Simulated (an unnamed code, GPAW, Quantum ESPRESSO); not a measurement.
# Monolayer T-VSe2: surface electronic structure, part 2 of 8

Aim: the bands that angle-resolved photoemission would see on monolayer T-VSe2, and the vacuum level. The plain 1×1 cell leaves out the charge-density wave that the real sheet forms.

unnamed code, Quantum ESPRESSO 7.5 and GPAW 26.7.0; DFT, PBEsol, plane-wave PAW, default files, scalar-relativistic (the session's first sound run).

So far, work function, upper face (eV): step 2 (relaxation) 5.11.

### 3. Layer-resolved bands, DOS and potential (continued)

A(k,E), total, spin up over k along the path and E. Zero: Fermi level.

Values in eV⁻¹, 12 rows by 16 columns, each cell a mean:
```
1.72 0.77 0.67 1.58 1.72 0.90 0.25 0.54 1.05 1.00 1.18 0.72 0.45 1.01 1.28 1.76
0.44 0.90 1.03 0.65 0.46 0.49 0.42 0.46 0.71 0.77 0.39 0.32 0.31 0.32 0.46 0.41
2.58 2.39 2.01 1.88 1.85 1.80 1.91 1.84 1.67 1.74 1.83 1.78 1.74 1.82 2.12 2.55
0.50 0.69 1.03 1.13 1.18 1.67 2.67 2.24 1.29 0.93 0.56 0.47 0.56 1.08 0.93 0.52
0.13 0.15 0.33 1.03 1.63 2.08 0.69 1.33 2.18 2.10 1.88 1.85 1.79 0.49 0.16 0.13
0.37 0.80 1.12 1.59 1.81 1.15 1.60 1.33 1.46 1.14 1.37 1.24 1.16 1.70 0.78 0.37
2.46 2.31 2.09 1.21 1.06 1.43 1.46 1.52 1.04 1.16 0.86 1.38 1.75 1.95 2.52 2.46
0.92 1.25 1.24 1.68 0.98 0.29 0.13 0.17 0.68 1.27 1.45 0.82 0.52 0.51 1.06 0.94
2.48 1.78 1.75 1.08 0.96 0.56 0.27 0.38 0.83 1.10 1.48 1.09 0.97 0.99 1.14 2.37
0.30 0.37 0.16 0.09 0.15 0.53 0.80 0.70 0.28 0.10 0.24 0.94 0.87 0.95 0.97 0.38
0.06 0.06 0.05 0.04 0.04 0.05 0.06 0.05 0.04 0.04 0.05 0.12 0.33 0.23 0.10 0.07
0.03 0.03 0.03 0.02 0.02 0.02 0.02 0.02 0.02 0.02 0.03 0.04 0.05 0.04 0.04 0.03
```
Columns: k along the path (Å⁻¹) from 0 to 2.95; rows upwards: E (eV) from -7.7 to 2.75.

A(k,E), total, spin dn over k along the path and E. Zero: Fermi level.

Ten even steps from '0' (0.02 eV⁻¹) to '9' (3.93 eV⁻¹), each cell a mean:
```
631111365310001322331000023346
123344311000000123210000011221
223344332110001123344444444322
997654456764346665544444444689
123444332237974211000001112321
000011223348985433211000132000
000000001253135322233333310000
000000013430002334322222100000
000002334621012544433323200000
000133344224343231243111230000
223324644345764354345555555322
765564131133133113111234456677
445741221310001321212333345544
123224332000000023343100001321
341136641000000003642000000133
965652123210000132133332333358
123100000233333200002211111331
000000000000000000000232233100
000000000000000000000011100000
000000000000000000000000000000
000000000000000000000000000000
000000000000000000000000000000
```
Columns: k along the path (Å⁻¹) from 0 to 2.95; rows upwards: E (eV) from -7.7 to 2.75.

A(k,E), top over k along the path and E. Zero: Fermi level.

Ten even steps from '_' (0.01 eV⁻¹) to '@' (2.06 eV⁻¹), each cell a mean:
```
::..______..::====--::______::::......::....____..::....::::
..........::::::....__________..::::..______________........
______..........______________........______________________
..............::--======--======--::::..________________....
..........::::::::----**%%##==::::........__________........
________________......::::::........______________....______
________________....--::..::--::....................________
______________..::----..____::::::::::::::::----..__________
__________::======++--______::++++++==----------::__________
______..----::--==----==--==--::--..--==--......::::________
....--==::--++==--::..::==--::::==--::::==++++++==**++--....
****++==**++::::::..::::::::::....--....::::------==********
++++**##==..::::..::..______..::....::__..::--------++++++++
::::==::::==--::::______________::::--==--..________..--::::
--==::..::****--__________________::++++::..__________..==--
@@**++****::..::::..__________..::::::--======----======++@@
::----::..________::::::::::::::..______--::::::::::::----::
________________________..________________----::::----::____
____________________________________________..::::..________
____________________________________________________________
____________________________________________________________
____________________________________________________________
```
Columns: k along the path (Å⁻¹) from 0 to 2.95; rows upwards: E (eV) from -7.7 to 2.75.

A(k,E), middle over k along the path and E. Zero: Fermi level.

Ten even steps from '_' (0.01 eV⁻¹) to '@' (3.27 eV⁻¹), each cell a mean:
```
##++::....::==****==::______::--::::--==--::....::--====**##
========--====--::..__________..--==--::............--======
::--==++++++--::....__________..::------================--::
@@@@##**++++++++++++==::....--++++++++++++************##%%@@
%%%%@@@@@@%%##**++====------------====++****++++****%%@@@@%%
==========------------**%%**==------::....::------==========
______....--------==**##%%##**==--::::------::::--::::..____
______________..::--++==--==++========----------::__________
____________....::==::..__..::--::------::::::::..__________
________......::--::..::..::::::::..........____....________
....::::..::==--------++**++----==----::------::::--::......
++++--::----..::::::==++==++==::..::....::::----------==++++
....::==--........--::______::--......__..::------====::....
____....::::::::::..____________::::..::::..________....____
....____..--++--__________________::==::..______________....
--::::::--....::::..__________..::::::::....________....::--
__......__________::--::::::--::..______..____________....__
________________________..________________....____....______
____________________________________________________________
____________________________________________________________
____________________________________________________________
____________________________________________________________
```
Columns: k along the path (Å⁻¹) from 0 to 2.95; rows upwards: E (eV) from -7.7 to 2.75.

Peaks of A(k,E) at the labelled points: for each region the eleven nearest the zero at most, each over 6 % of that point's highest, and the highest may be left out; weight and spread sum the levels within three half widths or 0.3 eV, so near peaks share levels. Peaks of the spectral function, the first 40 of 63 rows:

```
point  weight on  E (eV)  A (1/eV)  weight near the peak  rms spread of levels (eV)
    K      total    -4.6     11.58                     6                       0.05
    K      total   -3.28     4.926                     2                      0.011
    K      total   -2.68      7.67                     4                       0.06
    K      total    0.54     5.355                     3                      0.109
    K      total    1.16     6.252                     3                      0.048
    K      total    2.34     5.243                     4                      0.153
    K      total    2.62     5.199                     4                      0.153
    K        top    -4.6     3.264                 1.694                      0.051
    K        top   -3.28     1.784                 0.764                      0.011
    K        top   -2.68     1.864                 0.954                       0.06
    K        top    0.54     0.408                  0.19                      0.073
    K        top    1.18      0.41                  0.18                      0.033
    K        top    2.34     0.694                 0.526                      0.153
    K        top    2.62     0.666                 0.526                      0.153
    K     middle    -4.6     2.039                 1.044                      0.049
    K     middle   -2.68     2.644                 1.422                       0.06
    K     middle    0.54     3.931                 2.232                      0.109
    K     middle    1.16     4.645                 2.248                      0.048
    K     middle    2.34     3.171                 2.429                      0.153
    K     middle    2.62     3.192                 2.429                      0.153
    Γ      total   -5.24     3.669                     2                      0.062
    Γ      total    -2.5     5.915                     4                      0.118
    Γ      total    -2.3     6.205                     6                      0.247
    Γ      total   -1.94      5.26                     4                      0.182
    Γ      total   -0.46     5.307                     3                      0.119
    Γ      total    0.24     5.926                     3                      0.112
    Γ      total    0.46     5.088                     7                      0.253
    Γ      total    0.78      9.13                     5                      0.134
    Γ        top   -5.24     0.869                 0.475                      0.062
    Γ        top    -2.3     0.917                 1.128                      0.249
    Γ        top   -1.94     1.457                 0.893                      0.167
    Γ        top   -0.22      0.41                 0.234                      0.241
    Γ        top    0.78     3.148                 1.607                      0.092
    Γ     middle   -5.24     1.414                  0.77                      0.062
    Γ     middle    -2.5     3.114                 2.151                      0.118
    Γ     middle   -2.32     3.036                 2.374                      0.181
    Γ     middle   -0.46     3.736                 2.024                      0.109
    Γ     middle    0.22     3.841                 2.523                      0.218
    M      total   -4.82     4.405                     2                       0.01
    M      total   -3.14      3.68                     3                      0.239
```

The DOS has structure finer than the step of the table below, so its rows give means over 1 eV, whole bins alone (the curve runs from -16.2 to 6.03 eV). Peaks (eV: height): total -12.6: 5.10, -4.7: 4.51, -2.6: 4.66, 0.7: 4.55; Se 4p -4.7: 3.66, -3.2: 2.19, -2.3: 2.99, -1.8: 2.14; V 3d 0.5: 3.29, 1.1: 3.03, 1.4: 2.31, 2.9: 2.15; Se 4s -12.6: 4.64; V 4s -14.2: 0.207, -13.8: 0.203, -13.4: 0.181, 5.7: 0.239.

* holds the states left over by the projection beside any projected weight of its own. Table of DOS by E, zero at the Fermi level; means over each step; values in states/eV/cell:

| E (eV) | total | Se 4p | V 3d | Se 4s | V 4s | V 4p* |
| --- | --- | --- | --- | --- | --- | --- |
| -15 | 0.00955 | 1.3e-4 | 0 | 0.00602 | 0.00339 | 3.6e-6 |
| -14 | 0.581 | 0.0187 | 0.00125 | 0.402 | 0.156 | 0.00163 |
| -13 | 2.73 | 0.0689 | 0.119 | 2.42 | 0.109 | 0.0116 |
| -12 | 0.675 | 0.00792 | 0.0386 | 0.621 | 0.00333 | 0.00252 |
| -11 | 0 | 0 | 0 | 0 | 0 | 0 |
| -10 | 0 | 0 | 0 | 0 | 0 | 0 |
| -9 | 0 | 0 | 0 | 0 | 0 | 0 |
| -8 | 0 | 0 | 0 | 0 | 0 | 0 |
| -7 | 0 | 0 | 0 | 0 | 0 | 0 |
| -6 | 0.306 | 0.221 | 0.0474 | 0.00382 | 0.0311 | 0.00292 |
| -5 | 2.21 | 1.71 | 0.302 | 0.0619 | 0.0986 | 0.0411 |
| -4 | 1.89 | 1.36 | 0.388 | 0.0556 | 0.0545 | 0.0355 |
| -3 | 3.30 | 2.11 | 1.05 | 0.0617 | 0.0236 | 0.0483 |
| -2 | 2.94 | 2.06 | 0.759 | 0.0529 | 0.0132 | 0.0542 |
| -1 | 1.51 | 0.929 | 0.538 | 0.0122 | 0.00383 | 0.0304 |
| 0 | 1.92 | 0.367 | 1.51 | 0.00955 | 0.00733 | 0.0327 |
| 1 | 3.58 | 0.905 | 2.61 | 0.00879 | 0.0283 | 0.0319 |
| 2 | 1.71 | 0.523 | 1.08 | 0.0376 | 0.00963 | 0.0635 |
| 3 | 2.61 | 1.11 | 1.33 | 0.0614 | 0.0176 | 0.0825 |
| 4 | 0.0460 | 0.0123 | 0.0124 | 0.00163 | 0.00292 | 0.0168 |
| 5 | 0.736 | 0.0145 | 0.00877 | 0.0120 | 0.0450 | 0.656 |

This run's widths, added to any smearing of the DOS itself: Gaussian 0.15 eV, Lorentzian 0.1 eV plus 0.08 an eV of depth. The intensity by binding energy, zero at the Fermi level; values in % of the maximum within 13 eV:

```
binding energy (eV)  21.2 eV  60 eV  1486.7 eV  5414.7 eV  8047.8 eV
                 -1     1.53   1.72       1.65      0.981      0.801
                  0     22.9   45.1       13.7       5.80       4.38
                  1     43.9   44.8       42.5       22.0       16.6
                  2     67.6   51.4       74.2       40.6       31.1
                  3     76.6   70.9       79.0       42.6       32.6
                  4     46.5   31.7       54.2       30.7       23.9
                  5     45.2   23.8       56.3       32.6       25.5
                  6     9.95   5.90       12.7       7.65       6.12
                  7     2.28   1.60       3.77       2.74       2.40
                  8     1.12  0.989       2.88       2.52       2.35
                  9    0.690  0.864       3.28       3.28       3.18
                 10    0.472   1.05       5.07       5.45       5.38
                 11    0.345   1.98       11.1       12.4       12.3
                 12        -   7.30       43.0       48.8       48.8
                 13        -   12.7       80.8       91.7       91.6
                 14        -   4.52       32.9       37.1       37.0
                 15        -   1.54       10.7       12.0       11.9
                 16        -  0.707       4.48       5.00       4.97
```

Maxima picked by a test of local sharpness, so broad peaks and shoulders can be missing; peaks within 0.45 eV of a curve's cut are left out. Valence peaks, by row:

| photon energy (eV) | binding energy (eV) | height (% of the maximum within 13 eV) | main shell | its share (%) |
| --- | --- | --- | --- | --- |
| 21.2 | 4.6 | 67.12 | Se 4p | 84.18 |
| 21.2 | 2.5 | 100 | Se 4p | 66.14 |
| 21.2 | 1.75 | 67.56 | Se 4p | 76.76 |
| 21.2 | 0.4 | 49.15 | V 3d | 72.28 |
| 60 | 12.7 | 14.49 | Se 4s | 56.33 |
| 60 | 4.55 | 35.2 | V 3d | 82.73 |
| 60 | 2.55 | 100 | V 3d | 93.19 |
| 60 | 0.4 | 98.65 | V 3d | 98.52 |
| 1487 | 12.7 | 87.98 | Se 4s | 96.6 |
| 1487 | 4.6 | 82.61 | Se 4p | 89.16 |
| 1487 | 2.5 | 100 | Se 4p | 86.21 |
| 1487 | 1.75 | 75.37 | Se 4p | 89.68 |
| 1487 | 0.45 | 28.95 | Se 4p | 63.32 |
| 5415 | 12.7 | 100 | Se 4s | 98.36 |
| 5415 | 4.6 | 47.31 | Se 4p | 85.48 |
| 5415 | 2.5 | 53.21 | Se 4p | 88.97 |
| 5415 | 1.75 | 41.37 | Se 4p | 89.73 |
| 5415 | 0.45 | 12.28 | Se 4p | 81.96 |
| 8048 | 12.7 | 100 | Se 4s | 98.67 |
| 8048 | 4.6 | 36.79 | Se 4p | 81.91 |
| 8048 | 2.5 | 40.7 | Se 4p | 86.67 |
| 8048 | 1.75 | 31.7 | Se 4p | 87.27 |
| 8048 | 0.45 | 9.285 | Se 4p | 80.79 |

From the Fermi level. Table of planar mean, electrostatic potential by z:

| z (Å) | planar mean, electrostatic potential (eV) |
| --- | --- |
| 0 | 5.08 |
| 1 | 5.08 |
| 2 | 5.08 |
| 3 | 5.08 |
| 4 | 5.08 |
| 5 | 5.05 |
| 6 | 4.49 |
| 7 | -3.08 |
| 8 | -5.29 |
| 9 | -8.56 |
| 10 | -5.39 |
| 11 | -3.48 |
| 12 | 4.37 |
| 13 | 5.05 |
| 14 | 5.08 |
| 15 | 5.08 |
| 16 | 5.08 |
| 17 | 5.08 |

The intensity has structure finer than the step of the table below, so its rows give means over 1 eV, whole bins alone (the curve runs from -16.2 to 1.43 eV). Peaks (eV: height): Se K-beta valence -2.8: 100.0; Se K-beta valence, E along x -2.9: 91.8; Se K-beta valence, E along y -2.9: 91.8; Se K-beta valence, E along z -2.7: 117; Se L3-N1 -12.8: 99.9.

Shapes are the site's partial DOS without matrix elements, which overweights lines from ligand s bands. Table of intensity by emission energy less the core level's binding energy, zero at the Fermi level; means over each step; values in % of the unpolarised maximum:

```
emission energy less the core level's binding energy (eV)  Se K-beta valence  Se K-beta valence, E along x  Se K-beta valence, E along y  Se K-beta valence, E along z  Se L3-N1  V L-alpha
                                                      -15               2.70                          2.74                          2.74                          2.63      28.3      0.853
                                                      -14               3.50                          3.59                          3.59                          3.33      60.5       2.26
                                                      -13               4.26                          4.37                          4.37                          4.03      94.9       5.77
                                                      -12               4.75                          4.84                          4.84                          4.58      72.8       4.64
                                                      -11               5.44                          5.51                          5.51                          5.30      32.2       1.70
                                                      -10               6.84                          6.95                          6.95                          6.63      14.9       1.05
                                                       -9               9.42                          9.64                          9.64                          8.98      8.47       1.06
                                                       -8               14.2                          14.8                          14.8                          13.2      5.59       1.44
                                                       -7               24.0                          25.2                          25.2                          21.4      4.33       2.74
                                                       -6               43.1                          45.5                          45.5                          38.2      4.54       9.39
                                                       -5               69.6                          71.2                          71.2                          66.5      6.37       27.1
                                                       -4               89.1                          85.8                          85.8                          95.8      6.77       46.5
                                                       -3               98.7                          91.1                          91.1                           114      6.44       86.3
                                                       -2               92.2                          84.0                          84.0                           109      5.53       76.1
                                                       -1               66.4                          60.9                          60.9                          77.2      3.31       65.4
                                                        0               38.3                          35.6                          35.6                          43.5      1.85       54.8
```

Recipe: projected DOS times atomic cross section and asymmetry factor (linear light, 54.7° from the polarisation), occupied states only, Fermi edge at 20 K, a Lorentzian width of 0.1 eV growing by 0.08 eV per eV of binding energy, and a resolution of 0.15 eV. Each atom is damped by exp[−depth/(λ cos θ)], θ = 0° from the normal, λ from the universal curve. Curves are cut 10 eV under the photon energy, above any shell that the free atom's threshold puts out of reach, or at the lower edge of the window: 11.2 eV at 21.2 eV, 16.2 eV at 60 eV, 16.2 eV at 1486.7 eV, 16.2 eV at 5414.7 eV and 16.2 eV at 8047.8 eV. A star in tables and legends marks shells that hold the states left over by the projection (1.1 % of the filled ones), a stand-in for orbitals that the files don't project on. Matrix elements of the solid and inelastic losses aren't modelled, nor non-dipole terms, which matter above 3 keV.

How the area divides among the shells (%):

```
shell  21.2 eV  60 eV  1486.7 eV  5414.7 eV  8047.8 eV
Se 4s      0.0    6.1       37.3       57.1       64.1
Se 4p     70.3    7.0       56.3       40.9       34.1
 V 3d     29.6   86.5        5.1        0.5        0.3
```

Regions along c: top from 10.2 to 14.6 Å, middle from 8.4 to 9.6 Å.

States with weight above 0.08 nearest the zero at K of the zone, within the window kept, -5.9 to 2.8 eV (levels that the program groups as degenerate share a row):

| E (eV) | weight, total | weight, top | weight, middle | spin |
| --- | --- | --- | --- | --- |
| -3.29 | 1.00 | 0.38 | 0.04 | up |
| -3.27 | 1.00 | 0.38 | 0.04 | down |
| -2.74 | 2.00 | 0.47 | 0.73 | up |
| -2.62 | 2.00 | 0.48 | 0.69 | down |
| 0.32 | 1.00 | 0.02 | 0.76 | up |
| 0.55 | 2.00 | 0.17 | 1.47 | up |
| 1.08 | 1.00 | 0.02 | 0.76 | down |
| 1.18 | 2.00 | 0.16 | 1.49 | down |
| 2.32 | 2.00 | 0.27 | 1.20 | up |
| 2.63 | 2.00 | 0.26 | 1.23 | down |

States with weight above 0.08 nearest the zero at Γ of the zone, within the window kept, -5.9 to 2.8 eV (levels that the program groups as degenerate share a row):

```csv
E (eV),"weight, total","weight, top","weight, middle",spin
-2.53,2.00,0.23,1.12,up
-2.29,2.00,0.27,1.03,down
-1.93,1.00,0.31,0.11,up
-1.93,1.00,0.31,0.11,down
-0.47,2.00,0.06,1.52,up
-0.22,1.00,0.12,0.50,up
0.22,2.00,0.06,1.52,down
0.46,1.00,0.13,0.50,down
0.77,2.00,0.74,0.08,down
0.81,2.00,0.74,0.09,up
```

States with weight above 0.08 nearest the zero at M of the zone, within the window kept, -5.9 to 2.8 eV (levels that the program groups as degenerate share a row):

```
E (eV)  weight, total  weight, top  weight, middle  spin
 -2.29           1.00         0.30            0.22    up
 -2.26           1.00         0.30            0.22  down
 -1.07           1.00         0.33            0.10  down
 -1.06           1.00         0.33            0.10    up
 -0.97           1.00         0.12            0.55    up
 -0.40           1.00         0.12            0.55  down
  0.39           1.00         0.00            0.93    up
  0.85           1.00         0.03            0.81    up
  1.11           1.00         0.01            0.93  down
  1.61           1.00         0.03            0.81  down
```

The largest force component on a free atom is 0.026 eV/Å, so the atoms are at rest for these settings too. At the Fermi level the DOS is 1.63 states/eV a cell, and on the broadened curves V 3d holds 74 % of the total there.

Run time: 14 s on 4 threads of Intel Xeon at 2.70GHz, shared host (unnamed code, SCF, states at listed k-points, fields at the nuclei and DOS, PBEsol, spin-polarised, VSe2, 3 atoms, k-mesh 12×12×1, cutoff 420 eV).

[end of part 2 of 8]

[Logs are printed without paths, hosts, clocks, repeated set-up lines and the standing remarks that a program may print on its own settings, such as how far it seeks lower states.]

[Hosts, paths, dates, database ids (printed as entryN), source tags and the programs' standing remarks are cut or masked in the printed files.]

[Maps of the electrostatic potential energy from the unnamed code leave out the sawtooth potential of an applied field or a dipole correction, so their vacuum need not be flat; work functions include it.]
